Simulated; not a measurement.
**Bi_Cl in SrCl2 (Fm-3m), charge −2**

Aim: the structure, spin and electronic states of Bi_Cl in SrCl2 (Fm-3m) with charge −2. The model is a cell of 48 host atoms with 1 Cl taken out and 1 Bi put in.

Calculated with an electronic-structure code; plane-wave PAW DFT, PBE; relaxation and single points of a defect supercell at fixed charge in a uniform background.

## Step 1: The starting structure

The cell holds 48 atoms: 16 Sr, 31 Cl and 1 Bi. Its edges and angles: a = 12.192 Å, b = 12.192 Å, c = 12.192 Å, α = 109.5°, β = 109.5°, γ = 109.5°. It derives from SrCl2 (space group Fm-3m). Nearest the centre at fractional (0.500, 0.500, 0.250): Bi27 at 0.00 Å, Sr10 at 3.05 Å, Sr7 at 3.05 Å, Sr16 at 3.05 Å, Sr11 at 3.05 Å, Cl42 at 3.52 Å, Cl38 at 3.52 Å, Cl39 at 3.52 Å. The cell carries charge −2.

The host's dielectric constants go in as inputs: 2.88 for the electrons alone, 8.52 with the ions, computed on the host (DFPT, PBE).

The cell's shortest repeat is 12.2 Å.

## Step 2: Geometry, PBE

Random displacements of about 0.05 Å break the site symmetry at the start, so that the relaxation can reach a distorted minimum if there is one. Forces are taken at the zone centre alone. The cell holds 2 electrons more than the neutral one, with a uniform background that keeps it neutral on the whole.

qm2.relax/input.yaml

```yaml
crystal:
  lattice:
    - [-7.03877267, 7.03877267, 7.03877267]
    - [7.03877267, -7.03877267, 7.03877267]
    - [7.03877267, 7.03877267, -7.03877267]
  atoms:
    - { symbol: Sr, position: [0.0, 0.0, 0.0] }
    - { symbol: Sr, position: [0.0, 0.25, 0.75] }
    - { symbol: Sr, position: [0.0, 0.5, 0.5] }
    - { symbol: Sr, position: [0.0, 0.75, 0.25] }
    - { symbol: Sr, position: [0.25, 0.0, 0.75] }
    - { symbol: Sr, position: [0.25, 0.25, 0.5] }
    - { symbol: Sr, position: [0.25, 0.5, 0.25] }
    - { symbol: Sr, position: [0.25, 0.75, 0.0] }
    - { symbol: Sr, position: [0.5, 0.0, 0.5] }
    - { symbol: Sr, position: [0.5, 0.25, 0.25] }
    - { symbol: Sr, position: [0.5, 0.5, 0.0] }
    - { symbol: Sr, position: [0.5, 0.75, 0.75] }
    - { symbol: Sr, position: [0.75, 0.0, 0.25] }
    - { symbol: Sr, position: [0.75, 0.25, 0.0] }
    - { symbol: Sr, position: [0.75, 0.5, 0.75] }
    - { symbol: Sr, position: [0.75, 0.75, 0.5] }
    - { symbol: Cl, position: [0.0, 0.0, 0.25] }
    - { symbol: Cl, position: [0.0, 0.25, 0.0] }
    - { symbol: Cl, position: [0.0, 0.5, 0.75] }
    - { symbol: Cl, position: [0.0, 0.75, 0.5] }
    - { symbol: Cl, position: [0.25, 0.0, 0.0] }
    - { symbol: Cl, position: [0.25, 0.25, 0.75] }
    - { symbol: Cl, position: [0.25, 0.5, 0.5] }
    - { symbol: Cl, position: [0.25, 0.75, 0.25] }
    - { symbol: Cl, position: [0.5, 0.0, 0.75] }
    - { symbol: Cl, position: [0.5, 0.25, 0.5] }
    - { symbol: Cl, position: [0.5, 0.5, 0.25] }
    - { symbol: Cl, position: [0.5, 0.75, 0.0] }
    - { symbol: Cl, position: [0.75, 0.0, 0.5] }
    - { symbol: Cl, position: [0.75, 0.25, 0.25] }
    - { symbol: Cl, position: [0.75, 0.5, 0.0] }
    - { symbol: Cl, position: [0.75, 0.75, 0.75] }
    - { symbol: Cl, position: [0.0, 0.0, 0.75] }
    - { symbol: Cl, position: [0.0, 0.25, 0.5] }
    - { symbol: Cl, position: [0.0, 0.5, 0.25] }
    - { symbol: Cl, position: [0.0, 0.75, 0.0] }
    - { symbol: Cl, position: [0.25, 0.0, 0.5] }
    - { symbol: Cl, position: [0.25, 0.25, 0.25] }
    - { symbol: Cl, position: [0.25, 0.5, 0.0] }
    - { symbol: Cl, position: [0.25, 0.75, 0.75] }
    - { symbol: Cl, position: [0.5, 0.0, 0.25] }
    - { symbol: Cl, position: [0.5, 0.25, 0.0] }
    - { symbol: Cl, position: [0.5, 0.5, 0.75] }
    - { symbol: Cl, position: [0.5, 0.75, 0.5] }
    - { symbol: Cl, position: [0.75, 0.0, 0.0] }
    - { symbol: Cl, position: [0.75, 0.25, 0.75] }
    - { symbol: Cl, position: [0.75, 0.5, 0.5] }
    - { symbol: Cl, position: [0.75, 0.75, 0.25] }
  supercell: [1, 1, 1]
  defects: [{ substitution: { at: 26, symbol: Bi } }]
total_charge: -2
basis:
  ecutwfc: 420
  xc_grid: 2
hamiltonian:
  xc: pbe
kpoints:
  mp_grid: { grid: [1, 1, 1] }
scf:
  occupations: { method: fixed }
  max_iter: 100
output:
  forces: true
  charged_corrections: { epsilon: 2.88, static_epsilon: 8.52 }
relax:
  f_tol: 0.02
  max_steps: 80
  random_displacement: { amplitude: 0.05, seed: 3160 }
checkpoint:
  write: "../qm2.relax.run"
  compress: false
  write_wavefunctions: true
  write_every: 100000
```

Started as:

```console
dft run input.yaml --threads 4 --pin off --max-ram 6594MiB --backend cpu --events-out ev --progress --plain --runs-dir out
```

Numbers of over 12 decimals in the logs are rounded to 6 here.

Output:

```text
[... repeated set-up lines and file paths are left out, and long positions are rounded to six places ...]
Engine: dft, aarch64-unknown-linux-gnu
Pseudopotentials: kind: paw
Pseudopotential: Sr, paw, valence charge 10, recommended cutoff 420 eV (normal), Sr.paw
Pseudopotential: Cl, paw, valence charge 7, recommended cutoff 420 eV (normal), Cl.paw
Pseudopotential: Bi, paw, valence charge 15, recommended cutoff 420 eV (normal), Bi.paw
Functional definition: PBE
  parameter kappa = 0.804
  parameter beta = 0.066725
  exchange = pbe_x(kappa = kappa, mu = beta*pi^2/3)
  correlation = pbe_c(beta = beta)
Crystal: 48 atoms, lattice volume = 1394.925 Å³
Basis set: ecut = 420 eV, 27211 PW (Γ), exchange–correlation on 180×180×180 points (8 copies of the dense FFT grid, shifted against one another)
Bands: 245, of which v1, the nominal top of the filled ones, is band 197 counted from 1 (196 counted from 0)
Symmetry: 1 space group operations
k-points: 1
Non-local potential: Sr, projectors of the file, l = 0: 3, l = 1: 2, l = 2: 2
Non-local potential: Cl, projectors of the file, l = 0: 2, l = 1: 2, l = 2: 2
Non-local potential: Bi, projectors of the file, l = 0: 2, l = 1: 2, l = 2: 2, l = 3: 2
PAW form: soft (Blöchl's): semilocal exchange-correlation on the pseudo side does not see the compensation charge
PAW one-centre angular grid: Sr, 110 points (default); XC on 64 Gauss nodes
PAW one-centre angular grid: Cl, 110 points (default); XC on 64 Gauss nodes
PAW one-centre angular grid: Bi, 590 points (default); XC on 64 Gauss nodes
Initial density: superposition of atomic densities (neutral atoms scaled as one to the charged cell's electrons: chi_scale 0, normalization atom), corrected by the library's trained network
Initial wavefunctions: pseudopotential atomic-orbital guess
Functional: x = pbe(κ = 0.804, μ = 0.219515), c = pbe(β = 0.066725)
SCF iter   1: F=—  HF=-102670.083630 eV  |F-HF|=—  |Δ(HF+E_count)|=         —  Δρ=7.34e-3  dr2=4.55e0  ethr=1.77e-3  ⟨swp⟩=6.0  Hψ=1049  notcnv=0  defer=44
preconditioner: auto → Resta (q_TF=auto, 2.210 Å⁻¹)  ε∞=2.7  [insulator: Δε(μ)=2.542 eV  Ē_g=14.209 eV  n_scr=248 (ndim 8)  ℏωp=18.7 eV  f_vac=0.091  ε∞_Penn≈2.7]
SCF iter   2: F=—  HF=-102668.734243 eV  |F-HF|=—  |Δ(HF+E_count)|=    1.35e0  Δρ=3.59e-3  dr2=7.79e-1  ethr=1.15e-3  ⟨swp⟩=4.0  Hψ=374  notcnv=0  defer=44
SCF iter   3: F=—  HF=-102668.475286 eV  |F-HF|=—  |Δ(HF+E_count)|=   2.59e-1  Δρ=1.47e-3  dr2=4.12e-2  ethr=1.98e-4  ⟨swp⟩=4.0  Hψ=456  notcnv=0  defer=46
SCF iter   4: F=—  HF=-102668.481531 eV  |F-HF|=—  |Δ(HF+E_count)|=   6.25e-3  Δρ=4.12e-4  dr2=4.37e-3  ethr=1.05e-5  ⟨swp⟩=4.0  Hψ=364  notcnv=0  defer=46
SCF iter   5: F=—  HF=-102668.485918 eV  |F-HF|=—  |Δ(HF+E_count)|=   4.39e-3  Δρ=9.74e-5  dr2=2.38e-4  ethr=1.11e-6  ⟨swp⟩=3.0  Hψ=387  notcnv=0  defer=46
SCF iter   6: F=—  HF=-102668.486233 eV  |F-HF|=—  |Δ(HF+E_count)|=   3.14e-4  Δρ=3.45e-5  dr2=3.35e-5  ethr=6.05e-8  ⟨swp⟩=3.0  Hψ=385  notcnv=0  defer=46
SCF iter   7: F=-102668.486265 eV  HF=-102668.486264 eV  |F-HF|=1.04e-6  |Δ(HF+E_count)|=   3.10e-5  Δρ=1.20e-5  dr2=5.86e-6  ethr=2.54e-9  ⟨swp⟩=7.0  Hψ=927  notcnv=0
SCF 1 converged in 7 iterations: F = -102668.486265 eV  dr2 = 5.86e-6
  greatest PAW one-centre occupation: 0.986 electrons in one spin orbital (limit 2), on the Sr atom at site 8 (counted from 0), in its partial waves of l = 0
relax step   1: F+E_penalty+E_count = -102668.48626482 eV  Δ(F+E_penalty+E_count) = +0.000e0 eV  max|allowed force component| = 1.217e0 eV/Å  Δτ_max = 0.0000 Å  (7 SCF iters, dr2 threshold 1.00e-5 eV, accepted)
[... the SCF cycles and remarks between the steps are left out from here to the last step ...]
relax step   2: F+E_penalty+E_count = -102669.56612661 eV  Δ(F+E_penalty+E_count) = -1.080e0 eV  max|allowed force component| = 3.124e-1 eV/Å  Δτ_max = 0.1978 Å  (5 SCF iters, dr2 threshold 9.26e-5 eV, accepted)
relax step   3: F+E_penalty+E_count = -102669.70173337 eV  Δ(F+E_penalty+E_count) = -1.356e-1 eV  max|allowed force component| = 6.430e-2 eV/Å  Δτ_max = 0.0851 Å  (5 SCF iters, dr2 threshold 6.10e-6 eV, accepted)
SCF iter   1: F=—  HF=-102669.717114 eV  |F-HF|=—  |Δ(HF+E_count)|=         —  Δρ=9.33e-4  dr2=1.81e-2  ethr=4.22e-5  ⟨swp⟩=8.0  Hψ=694  notcnv=0  defer=44
SCF iter   2: F=—  HF=-102669.712635 eV  |F-HF|=—  |Δ(HF+E_count)|=   4.48e-3  Δρ=4.52e-4  dr2=3.31e-3  ethr=4.60e-6  ⟨swp⟩=3.0  Hψ=407  notcnv=0  defer=46
SCF iter   3: F=—  HF=-102669.712009 eV  |F-HF|=—  |Δ(HF+E_count)|=   6.27e-4  Δρ=1.03e-4  dr2=1.25e-4  ethr=8.39e-7  ⟨swp⟩=2.0  Hψ=377  notcnv=0  defer=46
SCF iter   4: F=—  HF=-102669.712090 eV  |F-HF|=—  |Δ(HF+E_count)|=   8.10e-5  Δρ=2.06e-5  dr2=1.01e-5  ethr=3.18e-8  ⟨swp⟩=3.0  Hψ=397  notcnv=0  defer=44
SCF iter   5: F=—  HF=-102669.714079 eV  |F-HF|=—  |Δ(HF+E_count)|=   1.99e-3  Δρ=7.01e-6  dr2=9.87e-7  ethr=2.56e-9  ⟨swp⟩=3.0  Hψ=385  notcnv=0  defer=44
SCF iter   6: F=—  HF=-102669.714080 eV  |F-HF|=—  |Δ(HF+E_count)|=   9.03e-7  Δρ=2.20e-6  dr2=1.32e-7  ethr=2.54e-11  ⟨swp⟩=6.0  Hψ=940  notcnv=0
SCF iter   7: F=-102669.714080 eV  HF=-102669.714080 eV  |F-HF|=1.64e-8  |Δ(HF+E_count)|=   1.02e-7  Δρ=5.75e-7  dr2=9.41e-9  ethr=2.54e-11  ⟨swp⟩=6.0  Hψ=816  notcnv=0
SCF 4 converged in 7 iterations: F = -102669.714080 eV  dr2 = 9.41e-9
relax step   4: F+E_penalty+E_count = -102669.71407976 eV  Δ(F+E_penalty+E_count) = -1.235e-2 eV  max|allowed force component| = 6.494e-3 eV/Å  Δτ_max = 0.0353 Å  (7 SCF iters, accepted)
NSCF: frozen V_eff on 1 k-points
the band table was solved once a step of the walk had ended and its energy, with any forces and stress, was formed, with the checks that follow a solve (1335 applications of the Hamiltonian). They found nothing against the state; [...]
SCF converged after 7 iterations
Free energy (F): -102669.714080 eV
Harris-Foulkes:  -102669.714080 eV  (|F-HF|=1.64e-8)
Internal energy: -102669.714080 eV  (E = F + TS)
E sigma→0 (E₀):  -102669.714080 eV
Fermi energy:    6.724919 eV
--- Per-component energies (eV) ---
  E_band       = -2488.040267
  E_kinetic    = 9266.499520
  E_local      = -20730.092234  (includes V_loc(G=0)·N_el)
  E_nonlocal   = 4671.933757
  E_hartree    = 5858.169927
  E_xc         = -6284.685060
  E_vxc        = -6570.817988  (∫ρ·V_xc dr)
  E_paw        = -74218.637881  (= ΣΔE_a)
  E_vpaw       = -841.906039  (= ΣTr[D̂ρ^β])
  E_aug_tail   = 0.002328  (compensation charges beyond the density's cutoff)
  E_ewald      = -21232.904436
  E_smearing   = -0.000000  (= −TS)
  E_closure    = 0.000000  (closes the sum)
  E_deformation_potential = -22.866115  (in the stress; not in F)
  Σ components = -102669.714080   (vs F -102669.714080, Δ=0.00e0)
--- Forces (eV/Å), atoms counted from 1 ---
  atom   1  Sr     0.00061478     0.00093704     0.00024911
  atom   2  Sr    -0.00066404     0.00156199    -0.00050889
  [... 4 atoms left out ...]
  atom   7  Sr    -0.00521726     0.00487003     0.00288344
  [... 2 atoms left out ...]
  atom  10  Sr     0.00597227    -0.00290777     0.00528422
  atom  11  Sr     0.00546418     0.00649461    -0.00489266
  [... 4 atoms left out ...]
  atom  16  Sr    -0.00441754    -0.00449669    -0.00514072
  [... 10 atoms left out ...]
  atom  27  Bi    -0.00286685    -0.00172980     0.00088234
  [... 10 atoms left out ...]
  atom  38  Cl     0.00185921    -0.00150686    -0.00527211
  atom  39  Cl     0.00017204    -0.00405816    -0.00051205
  [... 2 atoms left out ...]
  atom  42  Cl    -0.00562970     0.00038755    -0.00103046
  [... 1 atom left out ...]
  atom  44  Cl     0.00418796     0.00188859    -0.00160453
  [... 2 atoms left out ...]
  atom  47  Cl    -0.00061949     0.00386727     0.00075635
  [... 1 atom left out ...]
  max |Σ_I F_I| component: 3.26e-5 eV/Å
--- Charged-cell corrections in eV (Makov–Payne, q = -2.000 e, ε = 8.520) ---
  F (periodic)     = -102669.714080  (uncorrected; the corrections below are reported, never added to it)
  E_corr1          = +0.873826  (monopole, q²α_M/2εL)
  F Makov-Payne    = -102668.840253  (F + E_corr1; no measured alignment; for a localised charge, not one spread in a band: unchecked)
  no potential alignment in this run, which stands beside a crystal: run the host's input off dft write-host-input, and read the two finished runs by dft place-levels (neither reads a slab, a wire or a sheet, whose cell leaves a vacuum)
--- Band table (eV) ---
  k-point 0: bands = ["-30.0090", "-30.0074", "-30.0072", "-30.0071", [... 237 left out ...] "10.3712", "10.6313", "10.6318", "10.6325"]
--- Relaxed structure (4 steps of the walk, 4 accepted, 0 SCFs on fresh bases) ---
  F+E_penalty+E_count = -102669.71407976 eV   max|allowed force component| = 6.494e-3 eV/Å
  atoms:
    - { symbol: Sr, position: [0.001632, 0.001652, 0.001828] }
    - { symbol: Sr, position: [0.001673, 0.251912, 0.751688] }
    [... 4 atoms left out ...]
    - { symbol: Sr, position: [0.248734, 0.500090, 0.249955] }
    [... 2 atoms left out ...]
    - { symbol: Sr, position: [0.499656, 0.248609, 0.249674] }
    - { symbol: Sr, position: [0.499794, 0.499789, -0.000997] }
    [... 4 atoms left out ...]
    - { symbol: Sr, position: [0.751269, 0.751218, 0.501196] }
    [... 10 atoms left out ...]
    - { symbol: Bi, position: [0.499983, 0.500116, 0.250457] }
    [... 10 atoms left out ...]
    - { symbol: Cl, position: [0.233111, 0.232215, 0.249591] }
    - { symbol: Cl, position: [0.233513, 0.499794, -0.017531] }
    [... 2 atoms left out ...]
    - { symbol: Cl, position: [0.499818, 0.233479, -0.017283] }
    [... 1 atom left out ...]
    - { symbol: Cl, position: [0.499581, 0.767119, 0.516811] }
    [... 2 atoms left out ...]
    - { symbol: Cl, position: [0.767077, 0.499820, 0.516945] }
    [... 1 atom left out ...]
```

The job ended after 29 s (4 threads of Arm Neoverse V2, shared host; peak memory 1.6 GiB; 1.8 min of CPU time).

Relaxation path:

| step | energy less that of the first step (eV) | largest force component (eV/Å) |
| --- | --- | --- |
| 1 | 0.0000 | 1.2171 |
| 2 | -1.0799 | 0.3124 |
| 3 | -1.2155 | 0.0643 |
| 4 | -1.2278 | 0.0065 |

The atoms that moved most (Å, from the sites as typed, ahead of the random displacement):

| atom | dx | dy | dz | length |
| --- | --- | --- | --- | --- |
| Cl44 | 0.243 | -0.004 | 0.000 | 0.243 |
| Cl47 | -0.001 | 0.241 | 0.001 | 0.241 |
| Cl38 | -0.008 | 0.004 | -0.240 | 0.240 |
| Cl48 | -0.006 | -0.004 | 0.239 | 0.239 |
| Cl39 | -0.008 | -0.237 | 0.007 | 0.238 |
| Cl42 | -0.236 | -0.006 | 0.005 | 0.236 |
| Cl35 | 0.060 | -0.054 | -0.059 | 0.100 |
| Cl33 | 0.059 | 0.058 | 0.055 | 0.099 |

The largest force component ends at 0.0065 eV/Å, within the tolerance of 0.02 eV/Å. The energy fell by 1.23 eV, counted from the randomly displaced start.

Neighbours of Bi27 at the end:

| atom | distance (Å) |
| --- | --- |
| Sr16 | 3.061 |
| Sr7 | 3.061 |
| Sr10 | 3.062 |
| Sr11 | 3.064 |
| Cl44 | 3.757 |
| Cl47 | 3.758 |
| Cl38 | 3.758 |
| Cl48 | 3.760 |
| Cl39 | 3.760 |
| Cl42 | 3.760 |

(Continued in part 2 of 2.)

[Logs are printed without paths, hosts, clocks, repeated set-up lines and the standing remarks that a program may print on its own settings, such as how far it seeks lower states.]

[Hosts, paths, dates, database ids (printed as entryN), source tags and the programs' standing remarks are cut or masked in the printed files.]

[A defect's name tells the site on which it was built; relaxed atoms can leave that site.]

[For some hosts the program warned that the k-mesh of the response run may be too coarse for force constants and the static dielectric constant; such warnings are not shown here.]
